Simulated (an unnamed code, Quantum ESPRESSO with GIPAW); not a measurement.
# Working through the 29Si shielding tensor of SiP2O7

A GIPAW calculation (PBEsol, plane-wave PAW, Quantum ESPRESSO with GIPAW in a patched development version; no macroscopic shape term) gives this shielding tensor, in ppm and Cartesian axes, for one Si site of SiP2O7 (atom 5; SiO6; site symmetry -1):

```
    528.68      -20.35       -7.59
     -2.30      513.15      -10.45
      5.35      -11.91      528.07
```

The cell is the P2_1/c form of a database entry, atoms relaxed, static and at 0 K.

Shifts follow from reference lines fitted to measured solids with this functional and these files. 29Si: δ = (325.3 − σ), zero at TMS, fitted to 10 measured values, from Al2Si2O5(OH)4, BaSiO3, CaAl2Si2H4O10, Li2Si2O5, LiAlSi2O6, Na2Si2O5, SiO2 and SrLi2SiO4, with a scatter of 1.6 ppm r.m.s., with σ taken with the shape term of a sphere (9.9 ppm here). Kinds of site that fitted badly were split off after the misses were seen, so the scatter is that of the points kept.

**Task.** Find the isotropic shielding, the principal values, span and skew, and the reduced anisotropy and asymmetry, and turn them into shifts.

1. The isotropic value is a third of the trace: (528.68 + 513.15 + 528.07) / 3 = 523.3 ppm.

2. Line positions depend to first order on the symmetric part alone, (σ + σᵀ)/2. The antisymmetric part, at most 9.0 ppm here, drops out. Less the isotropic value, the symmetric part is

```
      5.38      -11.32       -1.12
    -11.32      -10.15      -11.18
     -1.12      -11.18        4.77
```

3. For this traceless matrix D, let p = tr(D²)/6 = 110.6 and q = det(D)/2 = -907.8. With φ = arccos(q / p^(3/2)) / 3 = 47.09°, the eigenvalues are 2√p cos(φ + 120°·m): 14.3, 6.2 and -20.5. So σ11 = 502.8, σ22 = 529.5 and σ33 = 537.6 ppm.

4. Span Ω = σ33 − σ11 = 34.8 ppm. Skew κ = 3(σ_iso − σ22)/Ω = -0.53.

5. In the Haeberlen order, zz is the value farthest from σ_iso (502.8), yy the nearest (529.5). The reduced anisotropy is σ_zz − σ_iso = -20.5 ppm and η = (σ_yy − σ_xx)/(σ_zz − σ_iso) = 0.40.

6. On the shift scale δ = (325.3 − σ − 9.9): δ_iso = -207.9 ppm, δ11 = -187.4, δ22 = -214.1, δ33 = -222.2 ppm. From the shielding alone, a static powder pattern of a rigid site has its edges at δ11 and δ33 and its peak at δ22. The line's scatter, 1.6 ppm, is the least error to expect on δ_iso. The sphere's term is a rough estimate taken as isotropic; its anisotropy can move the principal values by a few ppm, most in hexagonal and trigonal cells, where this build's susceptibility is unreliable.

Measured cost of this study's runs, whether or not they are used above (PBEsol, SiP2O7, 20 atoms, k-mesh 4×3×3, cutoff 55 Ry), all on 4 MPI ranks of Arm Neoverse V2, shared host:

| program | run | wall time |
| --- | --- | --- |
| Quantum ESPRESSO's pw.x | SCF | 4.2 min |
| Quantum ESPRESSO's gipaw.x | NMR shieldings | 25 min |

Each time is that of one step. Some steps read the files of earlier runs, which need not all be listed here.

[Banner, clock, file and message-heading lines were taken out of the pw.x and gipaw.x logs.]

[Logs are printed without paths, hosts, clocks, repeated set-up lines and the standing remarks that a program may print on its own settings, such as how far it seeks lower states.]

[Hosts, paths, dates, database ids (printed as entryN), source tags and the programs' standing remarks are cut or masked in the printed files.]

[This study's Quantum ESPRESSO runs used a patched development version (8.0dev).]
